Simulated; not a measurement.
## Electron–phonon scattering in Te2Pt (P-3m1)

Aim: how strongly do electrons couple to phonons in Te2Pt (P-3m1), and what resistivity does that give?

Method: DFT PBE, scalar-relativistic, plane waves, PAW.

This is a report of a sequence of runs, with most program output left out.

## 1. The structure

The structure is trigonal, space group P-3m1 (No. 164). The conventional cell has a = 4.010 Å, b = 4.010 Å, c = 5.201 Å, α = 90.00°, β = 90.00°, γ = 120.00°. Nearest to Te lie 3 Pt at 2.66 Å. Nearest to Pt lie 6 Te at 2.66 Å. Farther neighbours and most contacts between anions are not listed.

## 2. Rough relaxation

The start is far from rest, so a relaxation with loose thresholds does the first part.

Input file input.yaml:

```yaml
crystal:
  lattice:
    - [4.01, 0.0, 0.0]
    - [-2.005, 3.4727618692, 0.0]
    - [0.0, 0.0, 5.201]
  atoms:
    - { symbol: Te, position: [0.3333333333, 0.6666666667, 0.25] }
    - { symbol: Te, position: [0.6666666667, 0.3333333333, 0.75] }
    - { symbol: Pt, position: [0.0, 0.0, 0.0] }
kpoints:
  mp_grid: { grid: [6, 6, 4] }
hamiltonian:
  xc: pbe
scf:
  occupations: { method: gaussian, width: 0.1 }
output:
  forces: true
  stress: true
  eigenvalues: true
relax:
  adjacent_minimum: "off"
  f_tol: 0.05
  max_steps: 80
  cell: { stress_tol: 0.5 }
```

Command:

```
$ dft run input.yaml --threads 8 --pin off --max-ram 16384MiB --backend cpu --events-out ev --progress --plain --runs-dir out
```

The job ended after 3.2 s (8 threads of Arm Neoverse V2, shared host; peak memory 0.46 GiB).

Relaxation path:

| step | energy less that of the first step (eV) | largest force component (eV/Å) | pressure (GPa) | volume (Å³) |
| --- | --- | --- | --- | --- |
| 1 | 0.0000 | 1.0403 | 8.63 | 72.43 |
| 2 | 0.2567 | 1.4560 | -7.54 | 81.15 |
| 3 | -0.1441 | 0.2054 | -0.86 | 77.48 |
| 4 | -0.1491 | 0.0684 | -0.35 | 78.74 |
| 5 | -0.1515 | 0.0163 | 0.05 | 78.05 |
| 6* | -0.1528 | 0.0163 | 0.04 | 78.05 |

Relaxation steps marked * repeat the geometry before them on a plane-wave basis chosen anew for their cell, so energy and pressure can jump there. Relaxation step 2 was tried and not accepted.

Forces are held to the 12 operations that the run works with; a distortion that breaks them can't arise in this run.

| conventional cell, symmetrised | before | after | change |
| --- | --- | --- | --- |
| a (Å) | 4.010 | 4.089 | +2.0 % |
| b (Å) | 4.010 | 4.089 | +2.0 % |
| c (Å) | 5.201 | 5.391 | +3.7 % |
| volume (Å³/atom) | 24.14 | 26.02 | +7.8 % |

The atoms that moved most (Å, as changes of fractional coordinates times the final cell):

| atom | dx | dy | dz | length |
| --- | --- | --- | --- | --- |
| Te1 | 0.000 | 0.000 | 0.014 | 0.014 |
| Te2 | 0.000 | 0.000 | -0.014 | 0.014 |

Final coordinates:

```cif
data_structure
_symmetry_space_group_name_H-M 'P 1'
_symmetry_Int_Tables_number 1
_cell_length_a 4.0888
_cell_length_b 4.0888
_cell_length_c 5.3911
_cell_angle_alpha 90.000
_cell_angle_beta 90.000
_cell_angle_gamma 120.000
_cell_volume 78.05
loop_
_atom_site_label
_atom_site_type_symbol
_atom_site_fract_x
_atom_site_fract_y
_atom_site_fract_z
_atom_site_occupancy
Te1 Te 0.33333 0.66667 0.25266 1
Te2 Te 0.66667 0.33333 0.74734 1
Pt3 Pt 0.00000 0.00000 0.00000 1
```

This step gave:

```yaml
pressure: 0.04224 GPa
volume_per_atom: 26.02 Å³
metallic_on_mesh: yes
gap_on_the_k_mesh: 0 eV
```

The largest force is now 0.016 eV/Å and the largest stress component 0.16 GPa.

## 3. Relaxation

Lattice constant and positions set the bands and the force constants, so the cell is relaxed first.

Input file input.yaml:

```yaml
crystal:
  lattice:
    - [4.0888072584, 0.0, 0.0]
    - [-2.0444036292, 3.5410109569, 0.0]
    - [0.0, 0.0, 5.3910612778]
  atoms:
    - { symbol: Te, position: [0.3333333333, 0.6666666667, 0.2526604043] }
    - { symbol: Te, position: [0.6666666667, 0.3333333333, 0.7473395957] }
    - { symbol: Pt, position: [0.0, 0.0, 0.0] }
kpoints:
  mp_grid: { grid: [9, 9, 6] }
hamiltonian:
  xc: pbe
scf:
  occupations: { method: gaussian, width: 0.1 }
output:
  forces: true
  stress: true
  eigenvalues: true
  write_density: true
  write_potential: true
  elf: true
  volumetric_format: npy
relax:
  adjacent_minimum: "off"
  f_tol: 0.005
  max_steps: 80
  cell: { stress_tol: 0.05 }
```

It took 7 s on 8 threads; peak memory 0.54 GiB.

Relaxation path:

| step | energy less that of the first step (eV) | largest force component (eV/Å) | pressure (GPa) | volume (Å³) |
| --- | --- | --- | --- | --- |
| 1 | 0.0000 | 0.0193 | -0.03 | 78.05 |
| 2 | 0.0004 | 0.0791 | -0.06 | 77.39 |
| 3 | -0.0003 | 0.0008 | -0.02 | 77.82 |
| 4 | -0.0004 | 0.0044 | -0.01 | 77.72 |
| 5 | -0.0005 | 0.0001 | 0.00 | 77.61 |
| 6 | -0.0004 | 0.0001 | 0.00 | 77.61 |

The log counts 1 steps on a newly chosen plane-wave basis, not all of them marked here; energy and pressure can jump at such steps. Relaxation step 2 was tried and not accepted.

| conventional cell, symmetrised | before | after | change |
| --- | --- | --- | --- |
| a (Å) | 4.089 | 4.091 | +0.1 % |
| b (Å) | 4.089 | 4.091 | +0.1 % |
| c (Å) | 5.391 | 5.354 | -0.7 % |
| volume (Å³/atom) | 26.02 | 25.87 | -0.6 % |

The relaxed structure:

```xyz
3
Lattice="4.0914 0.0000 0.0000 -2.0457 3.5432 0.0000 0.0000 0.0000 5.3535" Properties=species:S:1:pos:R:3 pbc="T T T"
Te    0.0000    2.3622    1.3616
Te    2.0457    1.1811    3.9919
Pt    0.0000    0.0000    0.0000
```

This step gave:

| Item | Value |
| --- | --- |
| pressure | 0.002204 GPa |
| volume per atom | 25.87 Å³ |

Electrostatic potential energy in the ac plane at fractional y = 0.333, with atoms of Te within 0.2 Å of it. With pseudopotentials it is smooth inside the atoms' cores, unlike the true potential.

Ten even steps from '_' (-7 eV) to '@' (42 eV), each cell a mean:
```
----------==----::....::----
------------::..________::--
--========--..__==**++..__::
--========--__::@@@@@@++__::
--========--__::@@@@@@**__..
==========--__..##@@%%--__::
==========--::____::..__..--
============--::______..--==
==============----------====
============================
====----====================
----------==================
----::------================
----::------================
----------==================
----------==================
----------==================
----------======------======
```
Columns run along a (4.1 Å; values clipped at the 3rd and 97th percentile), rows up along c (5.4 Å). Atoms in or near the plane, at fractional coordinates: Te at (0.67, 0.75).

ELF in the ac plane at fractional y = 0.333, with atoms of Te within 0.2 Å of it. It is the smooth field of the valence electrons, not physical close to the nuclei.

Values, 18 rows by 14 columns, each cell a mean:
```
0.28 0.28 0.30 0.29 0.28 0.32 0.42 0.45 0.42 0.40 0.42 0.45 0.43 0.36
0.33 0.28 0.29 0.28 0.31 0.42 0.51 0.47 0.41 0.38 0.40 0.44 0.51 0.47
0.41 0.29 0.26 0.27 0.37 0.52 0.51 0.41 0.22 0.14 0.19 0.34 0.49 0.54
0.46 0.29 0.21 0.24 0.41 0.54 0.48 0.32 0.06 0.05 0.04 0.20 0.46 0.54
0.46 0.25 0.14 0.18 0.40 0.54 0.48 0.30 0.03 0.12 0.02 0.17 0.46 0.53
0.43 0.20 0.09 0.13 0.36 0.54 0.52 0.41 0.13 0.06 0.10 0.30 0.51 0.56
0.32 0.12 0.06 0.08 0.26 0.50 0.59 0.55 0.44 0.36 0.42 0.52 0.59 0.57
0.20 0.09 0.06 0.07 0.16 0.36 0.60 0.64 0.60 0.58 0.59 0.62 0.62 0.48
0.14 0.14 0.17 0.15 0.14 0.18 0.39 0.57 0.68 0.70 0.69 0.63 0.44 0.25
0.20 0.30 0.37 0.34 0.22 0.16 0.19 0.31 0.48 0.55 0.50 0.38 0.21 0.16
0.38 0.51 0.56 0.54 0.42 0.27 0.13 0.11 0.14 0.17 0.15 0.11 0.12 0.20
0.49 0.57 0.59 0.58 0.52 0.37 0.17 0.08 0.05 0.05 0.05 0.06 0.14 0.29
0.53 0.58 0.59 0.58 0.55 0.44 0.22 0.09 0.03 0.03 0.03 0.06 0.18 0.36
0.53 0.58 0.60 0.59 0.55 0.45 0.24 0.10 0.03 0.02 0.03 0.06 0.19 0.37
0.49 0.57 0.59 0.58 0.52 0.40 0.22 0.11 0.04 0.02 0.03 0.07 0.19 0.33
0.41 0.48 0.50 0.49 0.43 0.34 0.20 0.11 0.06 0.04 0.05 0.08 0.17 0.28
0.31 0.34 0.35 0.34 0.32 0.27 0.20 0.16 0.14 0.14 0.14 0.15 0.19 0.24
0.28 0.29 0.30 0.30 0.28 0.26 0.26 0.27 0.30 0.30 0.30 0.29 0.26 0.26
```
Columns run along a (4.1 Å), rows up along c (5.4 Å). Atoms in or near the plane, at fractional coordinates: Te at (0.67, 0.75).

Valence density in the ac plane at fractional y = 0.333, with atoms of Te within 0.2 Å of it. It is the smooth field of the valence electrons, not physical close to the nuclei.

Values in e/Å³, 18 rows by 14 columns, each cell a mean:
```
 0  0  0  0  0  0  0  0  0  0  0  0  0  0
 0  0  0  0  0  0  0  1  1  1  1  1  0  0
 0  0  0  0  0  0  1  1  4  6  5  2  1  0
 0  0  0  0  0  0  1  3  9 13 11  5  1  0
 0  0  0  0  0  0  1  3 11 16 13  6  1  0
 0  0  0  0  0  0  1  2  7 10  8  3  1  0
 0  0  0  0  0  0  0  1  2  3  2  1  0  0
 0  0  0  0  0  0  0  0  1  1  1  0  0  0
 0  0  0  0  0  0  0  0  0  0  0  0  0  0
 0  0  0  0  0  0  0  0  0  0  0  0  0  0
 0  0  0  0  0  0  0  0  0  0  0  0  0  0
 0  0  0  0  0  0  0  0  0  0  0  0  0  0
 0  0  0  0  0  0  0  0  0  0  0  0  0  0
 0  0  0  0  0  0  0  0  0  0  0  0  0  0
 0  0  0  0  0  0  0  0  0  0  0  0  0  0
 0  0  0  0  0  0  0  0  0  0  0  0  0  0
 0  0  0  0  0  0  0  0  0  0  0  0  0  0
 0  0  0  0  0  0  0  0  0  0  0  0  0  0
```
Columns run along a (4.1 Å), rows up along c (5.4 Å). Atoms in or near the plane, at fractional coordinates: Te at (0.67, 0.75).

The largest force is now 1.1e-4 eV/Å and the largest stress component 0.0026 GPa.

## 4. Relaxing tightly for phonons

Phonons are second derivatives about the minimum, so the remaining forces must be small: the thresholds are tightened.

Input file input.yaml:

```yaml
crystal:
  lattice:
    - [4.0913762852, 0.0, 0.0]
    - [-2.0456881426, 3.5432357994, 0.0]
    - [0.0, 0.0, 5.3535152683]
  atoms:
    - { symbol: Te, position: [0.3333333333, 0.6666666667, 0.2543355883] }
    - { symbol: Te, position: [0.6666666667, 0.3333333333, 0.7456644117] }
    - { symbol: Pt, position: [0.0, 0.0, 0.0] }
kpoints:
  mp_grid: { grid: [9, 9, 6] }
hamiltonian:
  xc: pbe
scf:
  occupations: { method: methfessel_paxton, width: 0.2 }
output:
  forces: true
  stress: true
  eigenvalues: true
relax:
  adjacent_minimum: "off"
  f_tol: 0.001
  max_steps: 60
  cell: { stress_tol: 0.01 }
```

It took 4.3 s on 8 threads; peak memory 0.54 GiB; 30 s of CPU time.

Little changed from the start: no atom moved by 0.005 Å and no cell edge by 0.1 %.

This step gave:

| Item | Value |
| --- | --- |
| pressure | 5.16e-4 GPa |

The largest force is now 8.6e-5 eV/Å and the largest stress component 0.0018 GPa, small enough for phonons.

## 5. Phonons by linear response: q 2×2×2, k 4×4×4

Before any scattering is computed, the phonons show whether the structure is a minimum.

Input file input.yaml:

```yaml
crystal:
  lattice:
    - [4.0917174403, 0.0, 0.0]
    - [-2.0458587201, 3.5435312484, 0.0]
    - [0.0, 0.0, 5.3534220136]
  atoms:
    - { symbol: Te, position: [0.3333333333, 0.6666666667, 0.2542407917] }
    - { symbol: Te, position: [0.6666666667, 0.3333333333, 0.7457592083] }
    - { symbol: Pt, position: [0.0, 0.0, 0.0] }
kpoints:
  mp_grid: { grid: [4, 4, 4] }
hamiltonian:
  xc: pbe
scf:
  occupations: { method: methfessel_paxton, width: 0.2 }
output:
  eigenvalues: true
phonons:
  method: dfpt
  qmesh: [2, 2, 2]
  temperatures: { t_max: 1000, t_step: 50 }
  qpath:
    path:
      - [[0.0, 0.0, 0.0], [0.5, 0.0, 0.0], [0.33333333, 0.33333333, 0.0], [0.0, 0.0, 0.0], [0.0, 0.0, 0.5], [0.5, 0.0, 0.5], [0.33333333, 0.33333333, 0.5], [0.0, 0.0, 0.5]]
      - [[0.5, 0.0, 0.5], [0.5, 0.0, 0.0]]
      - [[0.33333333, 0.33333333, 0.5], [0.33333333, 0.33333333, 0.0]]
    npoints: 10
```

Run time: 19 s. Hardware: 8 threads; peak memory 0.65 GiB; 2.2 min of CPU time.

Numbers from this step:

| Item | Value |
| --- | --- |
| zero point energy | 0.06377 eV/cell |
| share of imaginary modes in the plain interpolation between solved wavevectors | 0 |
| highest frequency, solved or plainly interpolated | 166.2 cm⁻¹ |
| Debye temperature (second moment) | 225 K |

Solved on the 2×2×2 mesh alone; all other wavevectors are interpolated. The phonon branches at the labelled points (cm⁻¹):

| point | branch 1 | branch 2 | branch 3 | branch 4 | branch 5 | branch 6 | branch 7 | branch 8 | branch 9 |
| --- | --- | --- | --- | --- | --- | --- | --- | --- | --- |
| Γ | 0 | 0 | 0 | 102 | 102 | 142 | 154 | 159 | 159 |
| halfway | 36 | 37 | 70 | 109 | 120 | 137 | 148 | 158 | 159 |
| M | 61 | 75 | 99 | 107 | 112 | 140 | 146 | 155 | 162 |
| halfway | 75 | 75 | 102 | 108 | 109 | 138 | 148 | 154 | 161 |
| K | 77 | 97 | 97 | 106 | 106 | 135 | 149 | 157 | 157 |
| halfway | 42 | 49 | 75 | 114 | 118 | 136 | 148 | 156 | 160 |
| Γ | 0 | 0 | 0 | 102 | 102 | 142 | 154 | 159 | 159 |
| halfway | 22 | 22 | 31 | 109 | 109 | 142 | 158 | 163 | 163 |
| A | 31 | 31 | 44 | 115 | 115 | 142 | 161 | 166 | 166 |
| halfway | 44 | 47 | 73 | 111 | 129 | 137 | 152 | 163 | 164 |
| L | 64 | 68 | 95 | 109 | 115 | 144 | 149 | 155 | 160 |
| halfway | 66 | 82 | 101 | 108 | 113 | 144 | 146 | 151 | 159 |
| H | 71 | 104 | 104 | 106 | 106 | 138 | 145 | 153 | 153 |
| halfway | 48 | 55 | 78 | 113 | 127 | 136 | 151 | 161 | 163 |
| A | 31 | 31 | 44 | 115 | 115 | 142 | 161 | 166 | 166 |
| jump to L | 64 | 68 | 95 | 109 | 115 | 144 | 149 | 155 | 160 |
| halfway | 65 | 70 | 101 | 104 | 113 | 143 | 147 | 155 | 161 |
| M | 61 | 75 | 99 | 107 | 112 | 140 | 146 | 155 | 162 |
| jump to H | 71 | 104 | 104 | 106 | 106 | 138 | 145 | 153 | 153 |
| halfway | 74 | 100 | 100 | 106 | 106 | 136 | 147 | 155 | 155 |
| K | 77 | 97 | 97 | 106 | 106 | 135 | 149 | 157 | 157 |

Lowest modes at the softest wavevector of the mesh. Modes at q = (0.000, 0.000, 0.500), with each element's share of the kinetic energy:

| mode | frequency (cm⁻¹) | Te % | Pt % |
| --- | --- | --- | --- |
| 1 | 30.7 | 55 | 45 |
| 2 | 30.7 | 55 | 45 |
| 3 | 43.6 | 54 | 46 |
| 4 | 115.2 | 100 | 0 |
| 5 | 115.2 | 100 | 0 |
| 6 | 141.9 | 100 | 0 |

Displacements in mode 2 (30.7 cm⁻¹), the largest set to 1, in the home cell:
```
Te1  0.31  0.96  0.00
Te2 -0.31 -0.96  0.00
Pt3  0.33  1.00  0.00
```

Displacements in mode 6 (141.9 cm⁻¹), the largest set to 1, in the home cell:
```
Te1 0.00 0.00 1.00
Te2 0.00 0.00 1.00
Pt3 0.00 0.00 0.00
```

Among the solved wavevectors the lowest mode, translations apart, is 30.7 cm⁻¹, so these are real on this k mesh.

## 6. Electron–phonon run: q 2×2×2, k 4×4×4, scattering 8×8×8

The cheapest meshes give a first estimate and the cost of a run.

Edit input.yaml of step 5 so:

```diff
@@ -27 +27,6 @@
     npoints: 10
+  electrical_resistivity:
+    mesh: [8, 8, 8]
+    temperatures: [20.0, 50.0, 80.0, 100.0, 150.0, 200.0, 273.0, 300.0, 400.0, 500.0, 600.0, 800.0]
+  superconductivity: { mesh: [8, 8, 8], eliashberg_equations: false }
+  electron_occupations: "off"
```

Elapsed: 37 s, on 8 threads; peak memory 0.84 GiB.

This step gave:

- zero point energy: 0.06376 eV/cell
- resistivity at 300 K: 24.3 μΩ cm, mean of the axes
- coupling constant λ: 0.3003
- density of states at the Fermi level: 0.5288 states/eV a spin and cell
- log mean phonon energy ħω_log: 10.17 meV
- transport coupling constant λ_tr: 0.3174, 0.3174, 0.3116 (xx, yy, zz)
- Drude plasma energy: 3.914, 3.914, 3.792 eV (xx, yy, zz)
- resistivity times mean free path: 23, 23, 23.82 × 10⁻¹⁶ Ω m² (xx, yy, zz)
- second-moment phonon energy ħω₂: 12.80 meV

The Eliashberg function α²F has structure finer than the step of the table below, so its rows give means over 0.5 meV, whole bins alone (the curve runs from 0.08 to 20.5 meV). Peaks (meV: height): α²F 8.13: 0.106, 12.31: 0.173, 13.76: 0.357, 16.98: 0.474, 18.43: 0.386, 18.91: 0.264, 19.88: 0.416; α²F tr 8.13: 0.108, 12.31: 0.194, 13.76: 0.366, 16.98: 0.534, 18.43: 0.428, 18.91: 0.292, 19.88: 0.469.

Table of Eliashberg function α²F by phonon energy; means over each step:

| phonon energy (meV) | α²F | α²F tr |
| --- | --- | --- |
| 0.5 | 5.9e-5 | 5.9e-5 |
| 1.0 | 6.0e-4 | 6.0e-4 |
| 1.5 | 0.00374 | 0.00365 |
| 2.0 | 0.00714 | 0.00685 |
| 2.5 | 0.00979 | 0.00953 |
| 3.0 | 0.0126 | 0.0124 |
| 3.5 | 0.0158 | 0.0155 |
| 4.0 | 0.0203 | 0.0201 |
| 4.5 | 0.0264 | 0.0270 |
| 5.0 | 0.0348 | 0.0381 |
| 5.5 | 0.0428 | 0.0494 |
| 6.0 | 0.0429 | 0.0485 |
| 6.5 | 0.0498 | 0.0558 |
| 7.0 | 0.0604 | 0.0659 |
| 7.5 | 0.0770 | 0.0802 |
| 8.0 | 0.101 | 0.103 |
| 8.5 | 0.0959 | 0.0989 |
| 9.0 | 0.0764 | 0.0777 |
| 9.5 | 0.0495 | 0.0474 |
| 10.0 | 0.0472 | 0.0430 |
| 10.5 | 0.0509 | 0.0453 |
| 11.0 | 0.0535 | 0.0504 |
| 11.5 | 0.0555 | 0.0566 |
| 12.0 | 0.0991 | 0.108 |
| 12.5 | 0.135 | 0.144 |
| 13.0 | 0.178 | 0.180 |
| 13.5 | 0.310 | 0.315 |
| 14.0 | 0.234 | 0.242 |
| 14.5 | 0.142 | 0.145 |
| 15.0 | 0.108 | 0.107 |
| 15.5 | 0.0782 | 0.0838 |
| 16.0 | 0.0150 | 0.0191 |
| 16.5 | 0.00434 | 0.00509 |
| 17.0 | 0.249 | 0.281 |
| 17.5 | 0.103 | 0.106 |
| 18.0 | 0.0208 | 0.0225 |
| 18.5 | 0.241 | 0.265 |
| 19.0 | 0.222 | 0.240 |
| 19.5 | 0.151 | 0.164 |
| 20.0 | 0.267 | 0.314 |

By its own test the run is not converged in the mesh. λ = 0.300 and 24.3 μΩ cm at 300 K. The run's own test puts 26 % between its two finest meshes on the component of the resistivity at 300 K that moves most, so it is not converged. By the run's own test λ moves by 22 % between its two finest scattering meshes.

## 7. Coupling and resistivity: q 3×3×2, k 6×6×4, scattering 12×12×8

The next rung changes the q mesh, which sets the reach of the force constants and couplings; the k mesh of the density and its response; the scattering mesh, which samples the Fermi surface; the phonon self-energy between the q points, now taken in.

input.yaml, the sections that differ from step 6:

```yaml
kpoints:
  mp_grid: { grid: [6, 6, 4] }
phonons:
  method: dfpt
  qmesh: [3, 3, 2]
  temperatures: { t_max: 1000, t_step: 50 }
  qpath:
    path:
      - [[0.0, 0.0, 0.0], [0.5, 0.0, 0.0], [0.33333333, 0.33333333, 0.0], [0.0, 0.0, 0.0], [0.0, 0.0, 0.5], [0.5, 0.0, 0.5], [0.33333333, 0.33333333, 0.5], [0.0, 0.0, 0.5]]
      - [[0.5, 0.0, 0.5], [0.5, 0.0, 0.0]]
      - [[0.33333333, 0.33333333, 0.5], [0.33333333, 0.33333333, 0.0]]
    npoints: 10
  electrical_resistivity:
    mesh: [12, 12, 8]
    temperatures: [20.0, 50.0, 80.0, 100.0, 150.0, 200.0, 273.0, 300.0, 400.0, 500.0, 600.0, 800.0]
  superconductivity: { mesh: [12, 12, 8] }
# crystal, hamiltonian, scf, output: as in step 6
```

Wall time 5.2 min (8 threads); peak memory 4.4 GiB.

This step gave:

* zero point energy: 0.06483 eV/cell
* highest frequency, solved or plainly interpolated: 165.2 cm⁻¹
* Debye temperature (second moment): 228 K
* resistivity at 300 K: 22.93 μΩ cm, mean of the axes
* coupling constant λ: 0.3473
* density of states at the Fermi level: 0.6316 states/eV a spin and cell
* log mean phonon energy ħω_log: 11 meV
* transport coupling constant λ_tr: 0.3689, 0.3689, 0.3591 (xx, yy, zz)
* Drude plasma energy: 4.307, 4.307, 4.098 eV (xx, yy, zz)
* resistivity times mean free path: 18.86, 18.86, 20.34 × 10⁻¹⁶ Ω m² (xx, yy, zz)
* second-moment phonon energy ħω₂: 12.96 meV

Phonon-limited, linearised Boltzmann equation on a 12x12x8 mesh. The resistivity by temperature; values in μΩ cm:

| temperature (K) | along x | along z |
| --- | --- | --- |
| 20 | 0.150 | 0.155 |
| 50 | 1.90 | 2.00 |
| 80 | 4.57 | 4.91 |
| 100 | 6.36 | 6.87 |
| 150 | 10.6 | 11.5 |
| 200 | 14.6 | 15.9 |
| 273 | 20.2 | 22.1 |
| 300 | 22.2 | 24.3 |
| 400 | 29.6 | 32.5 |
| 500 | 36.6 | 40.6 |
| 600 | 43.4 | 48.5 |
| 800 | 56.2 | 63.9 |

Some states were left unconverged by the eigensolver. By its own test the run is not converged in the mesh. λ = 0.347 and 22.9 μΩ cm at 300 K, against 0.300 and 24.3 in the run with q 2×2×2, k 4×4×4, scattering 8×8×8 (+15.7 % and -5.6 %). The run's own test puts 45 % between its two finest meshes on the component of the resistivity at 300 K that moves most, more than that change. By the run's own test λ moves by 26 % between its two finest scattering meshes.

(Part 1 of 2 ends here.)

[Logs are printed without paths, hosts, clocks, repeated set-up lines and the standing remarks that a program may print on its own settings, such as how far it seeks lower states.]

[Hosts, paths, dates, database ids (printed as entryN), source tags and the programs' standing remarks are cut or masked in the printed files.]
